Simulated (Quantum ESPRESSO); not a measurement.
# Collinear magnetic orders of YCr2Si2C with Quantum ESPRESSO

Does YCr2Si2C prefer parallel or opposed moments, or none?

Program: Quantum ESPRESSO 7.5. Level of theory: PBE; plane waves with GBRV 1.5 PBE potentials, no spin-orbit coupling. Results are calculated unless marked as measured.

### Step 1. Starting point

Symmetry: P4/mmm, No. 123, tetragonal system. The conventional cell has a = 3.965 Å, b = 3.965 Å, c = 5.257 Å, α = 90.00°, β = 90.00°, γ = 90.00°. Nearest to Y lie 2 C at 2.63 Å and 8 Si at 3.05 Å. Nearest to Cr lie 2 C at 1.98 Å and 4 Si at 2.44 Å. Nearest to Si lie 2 Si at 2.41 to 2.85 Å and 4 Cr at 2.44 Å and 4 Y at 3.05 Å. Nearest to C lie 4 Cr at 1.98 Å and 2 Y at 2.63 Å. Farther neighbours are not listed.

The cell comes from Materials Project 2023-11-01, a database of computed structures, and need not be the stable phase.

### Step 2. Run 1, typed as ferro ++

The signs are those of the starting moments on the seeded atoms, the atoms that are given a moment.

File pw.in:

```
&CONTROL
  calculation = 'scf'
  prefix = 'pwscf'
  outdir = './tmp'
  pseudo_dir = './pseudo'
  disk_io = 'nowf'
/
&SYSTEM
  ibrav = 0
  celldm(1) = 8
  nat = 6
  ntyp = 4
  ecutwfc = 40
  ecutrho = 280
  nbnd = 38
  occupations = 'smearing'
  smearing = 'fd'
  degauss = 0.00734986
  nspin = 2
  starting_magnetization(1) = 0
  starting_magnetization(2) = 0.1786
  starting_magnetization(3) = 0
  starting_magnetization(4) = 0
/
&ELECTRONS
  conv_thr = 1.2d-08
  electron_maxstep = 150
  mixing_beta = 0.3
/
ATOMIC_SPECIES
Y      88.9058 y_pbe_v1.4.uspp.F.UPF
Cr     51.9961 cr_pbe_v1.5.uspp.F.UPF
Si     28.0850 si_pbe_v1.uspp.F.UPF
C      12.0110 c_pbe_v1.2.uspp.F.UPF
CELL_PARAMETERS alat
   0.9366949573550    0.0000000000000    0.0000000000000
   0.0000000000000    0.9366949573550    0.0000000000000
   0.0000000000000    0.0000000000000    1.2417558078109
ATOMIC_POSITIONS crystal
Y       0.0000000000    0.0000000000    0.5000000000
Cr      0.0000000000    0.5000000000    0.0000000000
Cr      0.5000000000    0.0000000000    0.0000000000
Si      0.5000000000    0.5000000000    0.2710130000
Si      0.5000000000    0.5000000000    0.7289870000
C       0.0000000000    0.0000000000    0.0000000000
K_POINTS automatic
8 8 8 0 0 0
```

Started as:

```console
$ OMP_NUM_THREADS=1 mpirun -n 2 pw.x -nk 2 -in pw.in > pw.out
```

The log of the run:

```text
Program PWSCF v.7.5 starts

     Message from routine setup:
     using ibrav=0 with symmetry is DISCOURAGED, use correct ibrav instead

     K-points division:     npool     =       2
     Subspace diagonalization in iterative solution of the eigenvalue problem:

     G-vector sticks info
     --------------------
     sticks:   dense  smooth     PW     G-vecs:    dense   smooth      PW
     Sum        1245     717    221                44137    19051    3195

     Using Slab Decomposition

     bravais-lattice index     =            0
     lattice parameter (alat)  =       8.0000  a.u.
     unit-cell volume          =     557.8308 (a.u.)^3
     number of atoms/cell      =            6
     number of atomic types    =            4
     number of electrons       =        51.00
     number of Kohn-Sham states=           38
     kinetic-energy cutoff     =      40.0000  Ry
     charge density cutoff     =     280.0000  Ry
     scf convergence threshold =      1.2E-08
     mixing beta               =       0.3000
     number of iterations used =            8  plain     mixing
     Exchange-correlation= SLA  PW   PBE  PBE
                           (   1   4   3   4   0   0   0)

     celldm(1)=   8.000000  celldm(2)=   0.000000  celldm(3)=   0.000000
     celldm(4)=   0.000000  celldm(5)=   0.000000  celldm(6)=   0.000000

     crystal axes: (cart. coord. in units of alat)
               a(1) = (   0.936695   0.000000   0.000000 )
               a(2) = (   0.000000   0.936695   0.000000 )
               a(3) = (   0.000000   0.000000   1.241756 )

     reciprocal axes: (cart. coord. in units 2 pi/alat)
               b(1) = (  1.067583  0.000000  0.000000 )
               b(2) = (  0.000000  1.067583  0.000000 )
               b(3) = (  0.000000  0.000000  0.805311 )

     PseudoPot. # 1 for Y  read from file:
     y_pbe_v1.4.uspp.F.UPF
     Pseudo is Ultrasoft + core correction, Zval = 11.0
     Generated by new atomic code, or converted to UPF format
     Using radial grid of  885 points,  6 beta functions with:
                l(1) =   0
                l(2) =   0
                l(3) =   1
                l(4) =   1
                l(5) =   2
                l(6) =   2
     Q(r) pseudized with  8 coefficients,  rinner =    1.200   1.200   1.200
                                                       1.200   1.200

     PseudoPot. # 2 for Cr read from file:
     cr_pbe_v1.5.uspp.F.UPF
     Pseudo is Ultrasoft + core correction, Zval = 14.0
     Generated by new atomic code, or converted to UPF format
     Using radial grid of  857 points,  6 beta functions with:
                l(1) =   0
                l(2) =   0
                l(3) =   1
                l(4) =   1
                l(5) =   2
                l(6) =   2
     Q(r) pseudized with  8 coefficients,  rinner =    0.950   0.950   0.950
                                                       0.950   0.950

     PseudoPot. # 3 for Si read from file:
     si_pbe_v1.uspp.F.UPF
     Pseudo is Ultrasoft + core correction, Zval =  4.0
     Generated by new atomic code, or converted to UPF format
     Using radial grid of  899 points,  6 beta functions with:
                l(1) =   0
                l(2) =   0
                l(3) =   1
                l(4) =   1
                l(5) =   2
                l(6) =   2
     Q(r) pseudized with  8 coefficients,  rinner =    0.900   0.900   0.900
                                                       0.900   0.900

     PseudoPot. # 4 for C  read from file:
     c_pbe_v1.2.uspp.F.UPF
     Pseudo is Ultrasoft + core correction, Zval =  4.0
     Generated by new atomic code, or converted to UPF format
     Using radial grid of  721 points,  4 beta functions with:
                l(1) =   0
                l(2) =   0
                l(3) =   1
                l(4) =   1
     Q(r) pseudized with  8 coefficients,  rinner =    1.100   1.100   1.100

     atomic species   valence    mass     pseudopotential
     Y                11.00    88.90580     Y ( 1.00)
     Cr               14.00    51.99610     Cr( 1.00)
     Si                4.00    28.08500     Si( 1.00)
     C                 4.00    12.01100     C ( 1.00)

     Starting magnetic structure
     atomic species   magnetization
     Y               0.000
     Cr              0.179
     Si              0.000
     C               0.000

     16 Sym. Ops., with inversion, found

   Cartesian axes

     site n.     atom                  positions (alat units)
         1        Y      tau(   1) = (   0.0000000   0.0000000   0.6208779  )
         2        Cr     tau(   2) = (   0.0000000   0.4683475   0.0000000  )
         3        Cr     tau(   3) = (   0.4683475   0.0000000   0.0000000  )
         4        Si     tau(   4) = (   0.4683475   0.4683475   0.3365320  )
         5        Si     tau(   5) = (   0.4683475   0.4683475   0.9052238  )
         6        C      tau(   6) = (   0.0000000   0.0000000   0.0000000  )

     number of k points=    75  Fermi-Dirac smearing, width (Ry)=  0.0073
                       cart. coord. in units 2pi/alat
        k(    1) = (   0.0000000   0.0000000   0.0000000), wk =   0.0019531
        k(    2) = (   0.0000000   0.0000000   0.1006639), wk =   0.0039062
        k(    3) = (   0.0000000   0.0000000   0.2013278), wk =   0.0039062
        k(    4) = (   0.0000000   0.0000000   0.3019917), wk =   0.0039062
        k(    5) = (   0.0000000   0.0000000  -0.4026557), wk =   0.0019531
        [... 70 further k-points ...]

     Dense  grid:    44137 G-vectors     FFT dimensions: (  40,  40,  54)

     Smooth grid:    19051 G-vectors     FFT dimensions: (  32,  32,  40)

     Check: negative core charge=   -0.000004
     Generating pointlists ...
     new r_m :   0.2561 (alat units)  2.0489 (a.u.) for type    1
     new r_m :   0.1932 (alat units)  1.5455 (a.u.) for type    2
     new r_m :   0.2346 (alat units)  1.8767 (a.u.) for type    3
     new r_m :   0.1932 (alat units)  1.5455 (a.u.) for type    4

     Initial potential from superposition of free atoms

     starting charge      48.9941, renormalised to      51.0000

     negative rho (up, down):  2.508E-03 1.736E-03
     Starting wfcs are   45 randomized atomic wfcs

     Self-consistent Calculation

     iteration #  1     ecut=    40.00 Ry     beta= 0.30
     Davidson diagonalization with overlap
     ethr =  1.00E-02,  avg # of iterations =  3.9

     negative rho (up, down):  2.445E-03 2.472E-03

     total energy              =    -474.01735483 Ry
     estimated scf accuracy    <       3.09503368 Ry

     total magnetization       =     2.08 Bohr mag/cell
     absolute magnetization    =     2.52 Bohr mag/cell

     iteration #  2     ecut=    40.00 Ry     beta= 0.30
     Davidson diagonalization with overlap
     ethr =  6.07E-03,  avg # of iterations =  2.1

     negative rho (up, down):  1.984E-03 2.462E-03

     total energy              =    -474.29227214 Ry
     estimated scf accuracy    <       2.37902875 Ry

     total magnetization       =     1.97 Bohr mag/cell
     absolute magnetization    =     3.11 Bohr mag/cell

     iteration #  3     ecut=    40.00 Ry     beta= 0.30
     Davidson diagonalization with overlap
     ethr =  4.66E-03,  avg # of iterations =  1.3

     negative rho (up, down):  1.790E-03 2.750E-03

     total energy              =    -474.63321548 Ry
     estimated scf accuracy    <       0.53951932 Ry

     total magnetization       =     2.20 Bohr mag/cell
     absolute magnetization    =     2.77 Bohr mag/cell

     [... further iterations left out ...]

     iteration # 16     ecut=    40.00 Ry     beta= 0.30
     Davidson diagonalization with overlap
     ethr =  7.51E-10,  avg # of iterations =  3.6

     negative rho (up, down):  1.426E-03 2.891E-03

     total energy              =    -474.69859562 Ry
     estimated scf accuracy    <       0.00000016 Ry

     total magnetization       =     1.34 Bohr mag/cell
     absolute magnetization    =     1.73 Bohr mag/cell

     iteration # 17     ecut=    40.00 Ry     beta= 0.30
     Davidson diagonalization with overlap
     ethr =  3.19E-10,  avg # of iterations =  3.1

     negative rho (up, down):  1.427E-03 2.890E-03

     total energy              =    -474.69859630 Ry
     estimated scf accuracy    <       0.00000004 Ry

     total magnetization       =     1.34 Bohr mag/cell
     absolute magnetization    =     1.74 Bohr mag/cell

     iteration # 18     ecut=    40.00 Ry     beta= 0.30
     Davidson diagonalization with overlap
     ethr =  7.70E-11,  avg # of iterations =  2.5

     negative rho (up, down):  1.427E-03 2.890E-03

     total energy              =    -474.69859633 Ry
     estimated scf accuracy    <       0.00000001 Ry

     total magnetization       =     1.34 Bohr mag/cell
     absolute magnetization    =     1.74 Bohr mag/cell

     iteration # 19     ecut=    40.00 Ry     beta= 0.30
     Davidson diagonalization with overlap
     ethr =  2.79E-11,  avg # of iterations =  2.3

     negative rho (up, down):  1.427E-03 2.890E-03

     Magnetic moment per site  (integrated on atomic sphere of radius R)
     atom   1 (R=0.256)  charge=  8.1501  magn= -0.0111
     atom   2 (R=0.193)  charge= 10.9978  magn=  0.6210
     atom   3 (R=0.193)  charge= 10.9978  magn=  0.6210
     atom   4 (R=0.235)  charge=  1.9850  magn= -0.0243
     atom   5 (R=0.235)  charge=  1.9850  magn= -0.0243
     atom   6 (R=0.193)  charge=  3.0036  magn= -0.0775

     End of self-consistent calculation

     Number of k-points >= 100: set verbosity='high' to print the bands.

     the Fermi energy is    13.8532 ev

!    total energy              =    -474.69859635 Ry
     estimated scf accuracy    <          8.9E-10 Ry
     smearing contrib. (-TS)   =      -0.01008648 Ry
     internal energy E=F+TS    =    -474.68850987 Ry

     The total energy is F=E-TS. E is the sum of the following terms:
     one-electron contribution =    -233.62141884 Ry
     hartree contribution      =     140.74299338 Ry
     xc contribution           =     -84.82349660 Ry
     ewald contribution        =    -296.98658781 Ry

     total magnetization       =     1.34 Bohr mag/cell
     absolute magnetization    =     1.74 Bohr mag/cell

     convergence has been achieved in  19 iterations

=------------------------------------------------------------------------------=
   JOB DONE.
=------------------------------------------------------------------------------=
```

The job ended after 94 s (2 MPI ranks of AMD EPYC 9R45, shared host; peak memory 0.54 GiB; 3.1 min of CPU time).

Spin moment in the atom's sphere by atom:

| atom | spin moment in the atom's sphere (μB) |
| --- | --- |
| Y1 | -0.011 |
| Cr2 | 0.621 |
| Cr3 | 0.621 |
| Si4 | -0.024 |
| Si5 | -0.024 |
| C6 | -0.077 |

Read from the output:

```
smearing term TS       : 0.1372 eV
magnetization          : 1.344 μB
absolute magnetization : 1.741 μB
final state            : ferromagnetic
```

Spin density in the ac plane at fractional y = 0.000, with atoms of Y and Cr and C within 0.2 Å of it.

Ten even steps from '0' (-0.77 × 1e-1 e/Å³) to '9' (9.05 × 1e-1 e/Å³), each cell a mean:
```
00001399821000
00001243421000
00001111111000
00000110100000
00000000000000
00000000000000
00000000000000
00000000000000
00000000000000
00000000000000
00000000000000
00000000000000
00000000000000
00000000000000
00001111110000
00001222211000
00001387721000
00001279510000
```
Columns run along a (4.0 Å), rows up along c (5.3 Å). Atoms in or near the plane, at fractional coordinates: Y at (0.00, 0.50), Cr at (0.50, 0.00), C at (0.00, 0.00).

Valence density in the ac plane at fractional y = 0.000, with atoms of Y and Cr and C within 0.2 Å of it. It is the smooth field of the valence electrons, not physical close to the nuclei.

Ten steps, logarithmic in the rise over the least value, from '0' (0 e/Å³) to '9' (13 e/Å³), each cell a mean:
```
55434799964355
44333578743344
32211234321223
11111122111111
21100011100011
43210000000123
66421000001356
66631000002466
36641000002565
56641000002566
66531000001356
54310000000234
22100001000012
11101111110111
22211233321122
44322466532234
55434799963345
45445898974455
```
Columns run along a (4.0 Å), rows up along c (5.3 Å). Atoms in or near the plane, at fractional coordinates: Y at (0.00, 0.50), Cr at (0.50, 0.00), C at (0.00, 0.00).

(Part 1 of 3 ends here.)

[Logs and program files are shortened in this print: banners, set-up blocks, solver, clock and traceback lines can be left out without a mark of their own.]

[Logs are printed without paths, hosts, clocks, repeated set-up lines and the standing remarks that a program may print on its own settings, such as how far it seeks lower states.]

[Hosts, paths, dates, database ids (printed as entryN), source tags and the programs' standing remarks are cut or masked in the printed files.]

[Where a cell is said to come from a database of computed structures, the database is the Materials Project.]
